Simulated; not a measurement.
Computed results, one entry a study.

```
BaO (Fm-3m): from the cell to its phonons
1.0
     0.00000    2.71701    2.71701
     2.71701    0.00000    2.71701
     2.71701    2.71701    0.00000
Ba O
1 1
Direct
  0.00000 0.00000 0.00000
  0.50000 0.50000 0.50000
# method: DFT LDA, scalar-relativistic, plane waves, PAW
# program: unnamed code
# settings of one run: cutoff 420 eV, 8×8×8 k-mesh, 4×4×4 q-mesh, fixed occupations
# cost: 5 runs, 92 s in all on 4 threads of Arm Neoverse V1, shared host (the runs of this entry)
# notes: The database entry behind the starting cell differs from later determinations by our own check (about 0.7 % short). Spin-orbit coupling is left out, which can matter for the heavy elements here. With the macroscopic field of the longitudinal modes the top of the zone-centre spectrum lies at 405 cm⁻¹, against 86 cm⁻¹ without it. These are harmonic frequencies at zero temperature: anharmonic shifts, linewidths and thermal expansion are left out.
# space group after relaxation (within 0.01 Å): Fm-3m
# volume per atom: 20.1 Å³
# gap on the k-mesh: 1.68 eV
# highest optical mode at the zone centre (no LO-TO term): 85.9 cm⁻¹
# top of the zone-centre spectrum with the field: 405 cm⁻¹
# lowest optical zone-centre mode: 85.9 cm⁻¹
# mean high-frequency dielectric constant: 4.28
# mean static dielectric constant: 95.0
# largest Born charge (third of the trace): 2.80 e
# lowest mode on the q mesh (acoustic modes at Γ apart): 47.0 cm⁻¹
# highest frequency on the path or at a solved wavevector: 405 cm⁻¹
# zero-point energy per atom: 29.4 meV
# heat capacity at 300 K: 23.5 J/(mol atoms K)
# vibrational entropy at 300 K: 36.4 J/(mol atoms K)
# Debye temperature (second moment): 337 K
# imaginary modes on the 4×4×4 q mesh: none
```

[Logs are printed without paths, hosts, clocks, repeated set-up lines and the standing remarks that a program may print on its own settings, such as how far it seeks lower states.]

[Hosts, paths, dates, database ids (printed as entryN), source tags and the programs' standing remarks are cut or masked in the printed files.]
